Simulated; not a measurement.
# Li2PbSiS4: valence-band photoemission

Aim: the valence spectrum of Li2PbSiS4 from He I to hard X-rays, and which orbitals make each feature.

Main program and level: unnamed code; DFT, r2SCAN, plane-wave PAW, default files, scalar-relativistic, in the first sound run; inputs show where later runs differ.

### Step 1. The structure

It takes space group I-42m (No. 121, tetragonal). Conventional cell: a = 6.462 Å, b = 6.462 Å, c = 7.733 Å, α = 90.00°, β = 90.00°, γ = 90.00°. Pb has 8 S at 3.07 to 3.18 Å nearest. S has 1 Si at 2.13 Å and 2 Li at 2.46 Å and 2 Pb at 3.07 to 3.18 Å nearest. Si has 4 S at 2.13 Å nearest. Nearest to Li lie 4 S at 2.46 Å. Farther neighbours and most contacts between anions are not listed.

### Step 2. Self-consistent run, DOS and bands

The base run gives the projected DOS, from which the spectra are built. The DOS is taken on a denser mesh than the density.

File input.yaml:

```yaml
crystal:
  lattice:
    - [-3.2309, 3.2309, 3.86665]
    - [3.2309, -3.2309, 3.86665]
    - [3.2309, 3.2309, -3.86665]
  atoms:
    - { symbol: Pb, position: [0.5, 0.5, 0.0] }
    - { symbol: S, position: [0.03401, 0.65219, 0.0] }
    - { symbol: S, position: [0.96599, 0.96599, 0.61818] }
    - { symbol: S, position: [0.65219, 0.03401, 0.0] }
    - { symbol: S, position: [0.34781, 0.34781, 0.38182] }
    - { symbol: Si, position: [0.0, 0.0, 0.0] }
    - { symbol: Li, position: [0.25, 0.75, 0.5] }
    - { symbol: Li, position: [0.75, 0.25, 0.5] }
kpoints:
  mp_grid: { grid: [6, 6, 6] }
  band_path:
    path:
      - [[0.0, 0.0, 0.0], [0.0, 0.0, 0.5], [0.25, 0.25, 0.25], [0.0, 0.5, 0.0], [0.0, 0.0, 0.0], [0.5, 0.5, -0.5], [0.424549, 0.575451, -0.424549]]
      - [[-0.424549, 0.424549, 0.424549], [0.0, 0.0, 0.0]]
      - [[0.0, 0.0, 0.5], [-0.349098, 0.349098, 0.5]]
      - [[0.5, 0.5, -0.349098], [0.5, 0.5, -0.5]]
    npoints: 10
scf:
  occupations: { method: fermi_dirac, width: 0.02 }
  n_extra_bands: 20
hamiltonian:
  xc: r2scan
  pseudopotentials: { kind: paw }
output:
  forces: true
  stress: true
  dos:
    projected: true
    de: 0.05
    e_range: [-36, 12]
    nscf_kmesh: { grid: [10, 10, 10] }
  fatbands: true
  write_density: true
  write_potential: true
  elf: true
  volumetric_format: npy
```

Command:

```
$ dft run input.yaml --threads 2 --pin off --max-ram 4096MiB --backend cpu --events-out ev --progress --plain --runs-dir out
```

Numbers of over 12 decimals in the logs are rounded to 6 here.

The program printed:

```text
scf.n_extra_bands = 20 over 24 filled bands (N_el = 48.0): the run solves 44 bands
Engine: dft, x86_64-unknown-linux-gnu
Pseudopotentials: kind: paw
Pseudopotential: Pb, paw, valence charge 14, recommended cutoff 500 eV (meta_gga), Pb.paw
Pseudopotential: S, paw, valence charge 6, recommended cutoff 500 eV (meta_gga), S.paw
Pseudopotential: Si, paw, valence charge 4, recommended cutoff 500 eV (meta_gga), Si.paw
Pseudopotential: Li, paw, valence charge 3, recommended cutoff 500 eV (meta_gga), Li.paw
Functional definition: r2SCAN
  parameter k0 = 0.174
  parameter k1 = 0.065
  parameter a1 = 4.9479
  exchange = r2scan_x(k0 = k0, k1 = k1, a1 = a1)
  correlation = r2scan_c
Crystal: 8 atoms, lattice volume = 161.451 Å³
Basis set: ecut = 500 eV, 4083 PW (Γ), exchange–correlation on 180×180×180 points (64 copies of the dense FFT grid, shifted against one another)
Bands: 44, of which v1, the nominal top of the filled ones, is band 24 counted from 1 (23 counted from 0)
Symmetry: 8 space group operations
Space group: I-42m (ITA 121), of the structure as read, at distance tolerance 5.4e-5 Å
k-points: 30 of 216 (time reversal used)
Non-local potential: Pb, projectors of the file, l = 0: 2, l = 1: 2, l = 2: 2, l = 3: 2
Non-local potential: S, projectors of the file, l = 0: 2, l = 1: 2, l = 2: 2
Non-local potential: Si, projectors of the file, l = 0: 2, l = 1: 2, l = 2: 2
Non-local potential: Li, projectors of the file, l = 0: 3, l = 1: 2, l = 2: 1
PAW form: soft (Blöchl's): semilocal exchange-correlation on the pseudo side does not see the compensation charge
PAW frozen core: Pb, regenerated for the run's functional (the file was generated under x = pbe(κ = 0.804, μ = 0.219515), c = pbe(β = 0.066725))
PAW frozen core: S, regenerated for the run's functional (the file was generated under x = pbe(κ = 0.804, μ = 0.219515), c = pbe(β = 0.066725))
PAW frozen core: Si, regenerated for the run's functional (the file was generated under x = pbe(κ = 0.804, μ = 0.219515), c = pbe(β = 0.066725))
PAW one-centre angular grid: Pb, 590 points (default); XC on 160 Gauss nodes
PAW one-centre angular grid: S, 302 points (default); XC on 160 Gauss nodes
PAW one-centre angular grid: Si, 302 points (default); XC on 160 Gauss nodes
PAW one-centre angular grid: Li, 302 points (default); XC on 327 of its mesh's 2665 points in the sphere
Initial density: superposition of atomic densities (neutral atoms: chi_scale 0, normalization atom), corrected by the library's trained network
Initial wavefunctions: pseudopotential atomic-orbital guess
Functional: x = r2scan, c = r2scan; τ floored in thin density (d = 2e-4 eV/Å³)
SCF iter   1: F=—  HF=-16602.108295 eV  |F-HF|=—  |Δ(HF+E_count)|=         —  Δρ=5.11e-3  dr2=3.65e-2  dr2_τ=5.07e-2  ethr=1.77e-3  ⟨swp⟩=6.8  Hψ=6912  notcnv=0  defer=192
preconditioner: auto → Resta (q_TF=auto, 2.229 Å⁻¹)  ε∞=2.5  [insulator: Δε(μ)=2.698 eV  Ē_g=15.759 eV  σ=0.020 eV  W_gap=1.00  n_scr=26 (ndim 8)  ℏωp=19.4 eV  f_vac=0.005  D(μ)=0.00/eV (n_scr^D=0)  ε∞_Penn≈2.5]
SCF iter   2: F=—  HF=-16602.195192 eV  |F-HF|=—  |Δ(HF+E_count)|=   8.69e-2  Δρ=2.67e-3  dr2=8.61e-3  dr2_τ=2.49e-4  ethr=7.61e-5  ⟨swp⟩=2.8  Hψ=2517  notcnv=0  defer=389
SCF iter   3: F=—  HF=-16602.193967 eV  |F-HF|=—  |Δ(HF+E_count)|=   1.22e-3  Δρ=8.02e-4  dr2=7.78e-4  dr2_τ=4.22e-5  ethr=1.79e-5  ⟨swp⟩=3.0  Hψ=1795  notcnv=0  defer=389
SCF iter   4: F=—  HF=-16602.194029 eV  |F-HF|=—  |Δ(HF+E_count)|=   6.18e-5  Δρ=1.18e-4  dr2=1.56e-5  dr2_τ=1.01e-6  ethr=1.62e-6  ⟨swp⟩=3.0  Hψ=1691  notcnv=0  defer=389
SCF iter   5: F=—  HF=-16602.194019 eV  |F-HF|=—  |Δ(HF+E_count)|=   9.62e-6  Δρ=2.67e-5  dr2=9.80e-7  dr2_τ=5.71e-8  ethr=3.25e-8  ⟨swp⟩=2.9  Hψ=1847  notcnv=0  defer=389
SCF iter   6: F=-16602.194020 eV  HF=-16602.194020 eV  |F-HF|=2.21e-8  |Δ(HF+E_count)|=   6.70e-7  Δρ=6.62e-6  dr2=7.32e-8  dr2_τ=7.24e-9  ethr=2.08e-10  ⟨swp⟩=18.0  Hψ=11369  notcnv=0
SCF 1 converged in 6 iterations: F = -16602.194020 eV  dr2 = 7.32e-8
  greatest PAW one-centre occupation: 0.999 electrons in one spin orbital (limit 2), on the Li atom at site 7 (counted from 0), in its partial waves of l = 0
NSCF: frozen V_eff on 94 k-points
NSCF: frozen V_eff on 102 k-points
SCF converged after 6 iterations
Free energy (F): -16602.194020 eV
Harris-Foulkes:  -16602.194020 eV  (|F-HF|=2.21e-8)
Internal energy: -16602.194020 eV  (E = F + TS)
E sigma→0 (E₀):  -16602.194020 eV
Fermi energy:    6.255771 eV
--- Per-component energies (eV) ---
  E_band       = -293.322597
  E_kinetic    = 802.853538
  E_local      = -2040.672348  (includes V_loc(G=0)·N_el)
  E_nonlocal   = 420.920639
  E_hartree    = 745.766242
  E_xc         = -651.717863
  E_vxc        = -608.166906  (∫ρ·V_xc dr)
  E_paw        = -13431.468439  (= ΣΔE_a)
  E_vpaw       = -392.211201  (= ΣTr[D̂ρ^β])
  E_aug_tail   = -0.000182  (compensation charges beyond the density's cutoff)
  E_vtau       = 32.419688  (kinetic-family band-sum trace: ∫τ·v_τ [+ j·A + Jᵃ·Aᵃ] dr)
  E_ewald      = -2448.325609
  E_core_change = 0.450002  (= ΣΔE_core)
  E_smearing   = -0.000000  (= −TS)
  E_closure    = 0.000000  (closes the sum)
  Σ components = -16602.194020   (vs F -16602.194020, Δ=0.00e0)
--- Forces (eV/Å), atoms counted from 1 ---
  atom   1  Pb    -0.00000000     0.00000000    -0.00000000
  atom   2  S     -0.01812210     0.01812210    -0.04777712
  atom   3  S     -0.01812210    -0.01812210     0.04777712
  atom   4  S      0.01812210    -0.01812210    -0.04777712
  atom   5  S      0.01812210     0.01812210     0.04777712
  atom   6  Si    -0.00000000    -0.00000000     0.00000000
  atom   7  Li    -0.00000000    -0.00000000    -0.00000000
  atom   8  Li    -0.00000000    -0.00000000     0.00000000
  max |Σ_I F_I| component: 1.73e-17 eV/Å
--- Stress (GPa, compression-positive) ---
        0.450649       0.000000       0.000000
        0.000000       0.450649      -0.000000
        0.000000      -0.000000       0.726978
  P = ⅓ Tr σ = 0.5428 GPa (5.428 kbar)
--- Band table (eV; the first three rows and the last of 30) ---
  k-point 0: bands = [... 20 lower, 3.4749, 3.6939, 4.0523, 4.0523, 8.4928, 10.2180, 10.3417, 10.3417, ... 16 higher]
  k-point 1: bands = [... 20 lower, 3.5872, 3.6301, 3.9490, 4.0279, 8.5286, 9.3219, 9.8295, 10.4440, ... 16 higher]
  k-point 2: bands = [... 20 lower, 3.5204, 3.5744, 4.1884, 4.2272, 8.0891, 9.0183, 9.4627, 9.8532, ... 16 higher]
  k-point 29: bands = [... 20 lower, 4.3429, 4.4773, 4.4773, 4.8514, 8.0692, 8.0692, 8.6144, 8.6205, ... 16 higher]
```

Wall time 2 min (2 threads of AMD EPYC 7R43, shared host); peak memory 1.1 GiB; 4 min of CPU time.

Reading the cycles: dr2 is the Hartree energy of the density residual (eV), the measure of convergence; HF is the Harris–Foulkes estimate of the energy, which meets the free energy F at convergence.

This step gave:

* free energy: -16602.1940 eV
* Fermi energy: 6.256 eV
* symmetry operations: 8
* pressure: 0.5428 GPa
* gap on the k-mesh: 2.712 eV
* zero of energy: valence-band maximum
* share of occupied states in no projected shell: 0.0085 of the occupied states in the window
* gap on the path: 2.700 eV
* least direct gap on the path: 2.801 eV
* valence top on path: 0 eV

The electronic bands at the labelled points (eV, zero at the valence-band maximum; v1 is the highest filled band, c1 the lowest empty one):

```
     point     v4     v3     v2     v1    c1    c2    c3    c4
         Γ  -1.42  -1.21  -0.85  -0.85  3.59  5.32  5.44  5.44
   halfway  -1.44  -1.33  -0.81  -0.80  3.44  4.10  4.70  5.20
         X  -1.19  -1.10  -0.80  -0.62  3.52  3.67  4.51  4.99
   halfway  -1.21  -0.94  -0.91  -0.74  3.53  3.76  4.26  5.23
         P  -1.23  -0.98  -0.98  -0.74  3.68  3.80  3.80  5.89
   halfway  -1.40  -1.00  -0.92  -0.34  3.03  3.57  4.65  5.24
         N  -1.13  -1.00  -0.87   0.00  2.92  3.26  4.55  4.86
   halfway  -1.18  -1.10  -0.92  -0.72  3.68  4.31  4.62  4.88
         Γ  -1.42  -1.21  -0.85  -0.85  3.59  5.32  5.44  5.44
   halfway  -1.18  -1.18  -0.86  -0.60  3.92  4.23  4.23  4.76
         M  -0.56  -0.42  -0.42  -0.05  3.17  3.17  3.72  3.72
   halfway  -0.68  -0.42  -0.32  -0.08  3.05  3.17  3.75  3.87
         S  -0.86  -0.43  -0.19  -0.17  2.86  3.19  3.87  4.13
jump to S0  -0.86  -0.43  -0.19  -0.17  2.86  3.19  3.87  4.13
   halfway  -1.32  -1.24  -0.89  -0.58  3.49  3.71  4.12  5.13
         Γ  -1.42  -1.21  -0.85  -0.85  3.59  5.32  5.44  5.44
 jump to X  -1.19  -1.10  -0.80  -0.62  3.52  3.67  4.51  4.99
   halfway  -1.10  -0.90  -0.68  -0.66  3.55  3.67  3.89  4.77
         R  -0.94  -0.48  -0.29  -0.21  2.81  3.33  4.01  4.16
 jump to G  -0.94  -0.48  -0.29  -0.21  2.81  3.33  4.01  4.16
   halfway  -0.74  -0.44  -0.26  -0.11  2.96  3.22  3.79  3.95
         M  -0.56  -0.42  -0.42  -0.05  3.17  3.17  3.72  3.72
```

Of the projections kept (Pb s, Pb p, S s, S p, Si s, Si p, Li s, not projected), the largest for each band there; the rest of the weight can lie on other orbitals:

```
point        v4        v3        v2        v1         c1         c2                  c3                  c4
    Γ  S p 0.96  S p 0.79  S p 0.96  S p 0.96  Pb p 0.50  Li s 0.46           Pb p 0.67           Pb p 0.67
    X  S p 0.98  S p 0.85  S p 0.96  S p 0.94  Pb p 0.69  Pb p 0.63           Pb p 0.53           Si p 0.36
    P  S p 0.97  S p 0.90  S p 0.90  S p 0.87  Pb p 0.48  Pb p 0.49           Pb p 0.49            S p 0.29
    N  S p 0.91  S p 0.87  S p 0.98  S p 0.91  Pb p 0.75  Pb p 0.61            S p 0.34  not projected 0.47
    Γ  S p 0.96  S p 0.79  S p 0.96  S p 0.96  Pb p 0.50  Li s 0.46           Pb p 0.67           Pb p 0.67
    M  S p 0.73  S p 0.96  S p 0.96  S p 0.99  Pb p 0.69  Pb p 0.69  not projected 0.44           Pb p 0.75
```

The DOS has structure finer than the step of the table below, so its rows give means over 2 eV, whole bins alone (the curve runs from -18.4 to 11.0 eV). Peaks (eV: height): total -16.9: 100, -12.1: 17.8; S 3p -2.7: 4.52, -1.9: 8.48, -1.3: 7.65, -0.8: 9.62; S 3s -13.7: 3.86, -12.1: 14.5; Si 3p -12.1: 2.34, -4.3: 1.16, 6.8: 1.77, 7.1: 1.31; Pb 6s -7.7: 3.73.

* holds the states left over by the projection beside any projected weight of its own. Table of DOS by E, zero at the valence-band maximum; means over each step; 7 of 10 lines; values in states/eV/cell:

```
E (eV)  total     S 3p     S 3s    Si 3p    Pb 6s    Pb 6p    Li 2s
   -16   5.00  0.00769  0.00966  0.00135   1.3e-5   1.9e-4  0.00108
   -14   1.00   0.0590    0.579  0.00267  0.00750   0.0310   0.0737
   -12   3.00   0.0181     2.36    0.412   0.0267   0.0705   0.0845
   -10      0        0        0        0        0        0        0
    -8  1.000    0.219   0.0432   0.0102    0.659  0.00335   0.0166
    -6  1.000    0.431    0.213  0.00760   0.0955   0.0302  0.00946
    -4   3.13     2.12    0.130    0.565   0.0352    0.172   0.0698
    -2   5.33     4.53   0.0813   0.0883   0.0773    0.341    0.105
     0   2.54     2.34   0.0143   0.0151   0.0715   0.0424   0.0104
     2  0.316   0.0223   0.0320   0.0164   6.8e-4    0.219  0.00159
     4   3.33    0.648    0.137    0.260  0.00620     1.51   0.0629
     6   4.39    0.709    0.213    0.836   0.0104    0.314    0.485
     8   3.96    0.315   0.0650    0.264  0.00176    0.136    0.315
    10   4.95    0.194   0.0347    0.103  0.00232   0.0447    0.382
```

Sums over each group's atoms; a table of it gives point samples, which can step over narrow peaks. The DOS of the group by E, zero at the valence-band maximum; 7 of 8 lines; values in states/eV:

```
E (eV)  S2: S 3p  S2: S 3s  Si6: Si 3p  Pb1: Pb 6s  Pb1: Pb 6p  Li7: Li 2s  Si6: Si 3s
   -18         0         0           0           0           0           0           0
   -17    0.0525    0.0660     0.00923      9.2e-5     0.00129     0.00740     0.00423
   -16         0         0           0           0           0           0           0
   -15         0         0           0           0           0           0           0
   -14    0.0750     0.884     0.00529      0.0246      0.0341       0.242       0.355
   -13         0         0           0           0           0           0           0
   -12    0.0418      6.50        1.04      0.0195       0.175       0.118      0.0203
   -11         0         0           0           0           0           0           0
   -10         0         0           0           0           0           0           0
    -9         0         0           0           0           0           0           0
    -8     0.174    0.0274     0.00179       0.457     0.00292      0.0111      0.0261
    -7         0         0           0           0           0           0           0
    -6     0.552     0.278      0.0131       0.207      0.0374      0.0120       0.253
    -5   0.00284   0.00194      9.5e-5     0.00395      1.1e-4      8.8e-5     0.00154
    -4      2.97     0.200       0.848      0.0468       0.231      0.0925      0.0117
    -3      2.39    0.0963       0.249      0.0303       0.194       0.178     0.00437
    -2      6.38     0.116       0.119      0.0658       0.463       0.167      0.0102
    -1      7.58    0.0631      0.0698       0.200       0.210      0.0465     0.00787
     0     0.600   0.00208     0.00149      0.0389     0.00647     0.00101      5.8e-5
     1         0         0           0           0           0           0           0
     2         0         0           0           0           0           0           0
     3     0.242     0.241       0.117     0.00557        1.77      0.0152      0.0457
     4     0.503    0.0867       0.225     0.00293        1.21      0.0289       0.122
     5     0.926    0.0965       0.522     0.00937       0.671       0.221       0.416
     6     0.598     0.272       0.779      0.0173       0.207       0.546       0.133
     7     0.778     0.172       0.916     0.00512       0.281       0.584      0.0766
     8     0.239    0.0536       0.203      9.2e-4      0.0648       0.230      0.0251
     9     0.241    0.0625       0.118     0.00439      0.0809       0.545      0.0310
    10     0.145    0.0249      0.0736     0.00195      0.0272       0.278      0.0382
```

Simulated valence spectra by photon energy, shown to 13 eV, since a deeper line would dwarf them at some energies; the 100 % can be that line's tail at the edge; this run's widths, added to any smearing of the DOS itself: Gaussian 0.6 eV, Lorentzian 0.1 eV plus 0.03 an eV of depth. Table of intensity by binding energy, zero at the valence-band maximum; values in % of the maximum within 13 eV:

```
binding energy (eV)  60 eV  100 eV  1486.7 eV  9251.7 eV
               -1.0   1.89    1.39      0.830      0.655
               -0.5   3.66    3.14       1.56       1.09
                0.0   20.2    19.9       8.39       5.17
                0.5   67.8    67.9       27.2       13.6
                1.0   99.6    99.5       39.9       19.2
                1.5   84.5    83.7       34.3       17.6
                2.0   80.5    78.8       33.3       18.5
                2.5   54.7    52.6       23.4       15.7
                3.0   49.1    46.3       20.8       13.5
                3.5   50.8    47.3       21.3       13.2
                4.0   53.2    49.2       22.3       14.1
                4.5   33.1    30.1       14.1       9.89
                5.0   9.32    7.64       4.89       4.97
                5.5   9.43    7.40       7.13       9.38
                6.0   21.9    18.2       17.7       20.7
                6.5   23.8    19.7       18.9       20.9
                7.0   9.69    7.37       9.58       19.1
                7.5   13.6    11.3       20.1       56.6
                8.0   10.9    8.49       14.9       40.9
                8.5   5.44    3.01       4.86       10.4
                9.0   4.82    2.10       3.26       4.86
                9.5   5.32    2.19       3.40       4.22
               10.0   6.37    2.67       4.17       4.71
               10.5   8.30    3.78       5.89       6.29
               11.0   12.9    6.88       10.6       10.9
               11.5   32.4    21.3       32.2       32.2
               12.0   84.7    61.0       91.2       91.0
               12.5   72.0    50.1       74.9       75.4
```

Maxima picked by a test of local sharpness, so broad peaks and shoulders can be missing; peaks within 0.45 eV of a curve's cut are left out. Valence peaks, by row:

```
photon energy (eV)  binding energy (eV)  height (% of the maximum within 13 eV)  main shell  its share (%)
                60                16.91                                    1495       Pb 5d          99.92
                60                13.81                                   49.32       Pb 5d          43.83
                60                12.16                                   92.82        S 3s          77.01
                60                7.662                                   14.56        S 3p           45.3
                60                6.262                                   27.63        S 3p          43.99
                60                3.962                                   53.35        S 3p          72.27
                60                1.762                                   84.66        S 3p          91.67
                60               0.9617                                     100        S 3p          94.87
               100                16.91                                   312.8       Pb 5d           99.7
               100                13.76                                   26.33        S 3s          61.06
               100                12.16                                   66.96        S 3s          85.97
               100                7.662                                   12.13        S 3p          55.86
               100                6.262                                   23.08        S 3p          54.11
               100                3.962                                   49.37        S 3p          80.25
               100               0.9617                                     100        S 3p          97.49
              1487                16.91                                   595.9       Pb 5d           99.8
              1487                13.76                                   40.28        S 3s             64
              1487                12.16                                     100        S 3s          92.34
              1487                7.662                                   21.74       Pb 6s          65.61
              1487                6.262                                   22.12        S 3s          43.49
              1487                3.962                                   22.38        S 3p          62.75
              1487                1.812                                   34.69        S 3p          81.22
              1487               0.9617                                   40.01        S 3p          86.37
              9252                16.91                                   643.5       Pb 5d          99.83
              9252                13.76                                   40.35        S 3s          62.31
              9252                12.16                                     100        S 3s          90.05
              9252                7.662                                   61.89       Pb 6s          91.33
              9252                6.262                                   24.32        S 3s          38.58
              9252                4.012                                   14.15       Pb 6p          31.68
              9252                1.912                                   18.68       Pb 6p          40.48
              9252                1.062                                   19.33       Pb 6s          37.94
```

[end of part 1 of 3]

[Logs are printed without paths, hosts, clocks, repeated set-up lines and the standing remarks that a program may print on its own settings, such as how far it seeks lower states.]

[Hosts, paths, dates, database ids (printed as entryN), source tags and the programs' standing remarks are cut or masked in the printed files.]

[Maps of the electrostatic potential energy from the program leave out the sawtooth potential of an applied field or a dipole correction, so their vacuum need not be flat; work functions include it.]

[Peak lists hold at most the 14 tallest peaks of each spectrum; further lines can be left out.]
